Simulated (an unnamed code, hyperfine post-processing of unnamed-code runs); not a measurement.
# LiMnO2: working out a paramagnetic 7Li shift

A spin-polarised calculation (DFT, PBEsol+U, plane-wave PAW, default files (PAW set soft_2), collinear spin, scalar-relativistic; the unnamed code) with all Mn moments parallel (S = 2 each) puts a spin density ρ↑ − ρ↓ of 0.01914 e/Å³, counted along the moments, at one Li nucleus (8 Mn through links of 76° (4), 86° (4) and 113 to 114° (4)). Take g = 2, spin-only moments and Θ = 0 K (a pure Curie law); γ/2π of 7Li is 16.5483 MHz/T.

**Task.** Find the contact field, the hyperfine constant and the contact shift at 330 K and 250 K, supposing that the crystal is a paramagnet with these local moments at both.

1. A spin density ρ_s carries a moment density μB ρ_s, and the contact field is B_c = (2μ₀/3) μB ρ_s. For 1 e/Å³ that is 7.769 T, so B_c = 0.1487 T.

2. With H = A S·I summed over the ions, A = γB_c/(2πS) = 16.5483 × 0.1487 / 2 = 1.23 MHz.

3. In a field B0 the paramagnet reaches only a fraction of saturation, M/M_sat = g μB (S + 1) B0 / [3 k_B (T − Θ)]. At 330 K this is 4.0710e-03 per tesla, or 2.87 % at 7.05 T.

4. The shift is that fraction of B_c over B0, so B0 drops out: δ = 0.1487 × 4.0710e-03 × 10⁶ = 605 ppm at 330 K.

5. At 250 K it scales by (330 − Θ)/(250 − Θ) = 1.320, to 799 ppm.

6. The sign says that the spin at the nucleus is parallel to the Mn moments, as where half-filled orbitals delocalise onto the site. Over this level and the 2 others of the session's ladder with the same moment and an open gap (any hybrids aside), the field runs from 0.149 to 0.175 T. Spin flips in this cell gave a rough Θ of 166 K, not relied on, which would scale the first shift by 2.02. Orbital and pseudocontact parts are not included.

Run time: 14 s on 4 threads of Arm Neoverse V1, shared host (unnamed code, SCF and fields at the nuclei, PBEsol+U, spin-polarised, LiMnO2, 8 atoms, k-mesh 4×4×7, cutoff 420 eV).

[Hosts, paths, dates, database ids (printed as entryN), source tags and the programs' standing remarks are cut or masked in the printed files.]
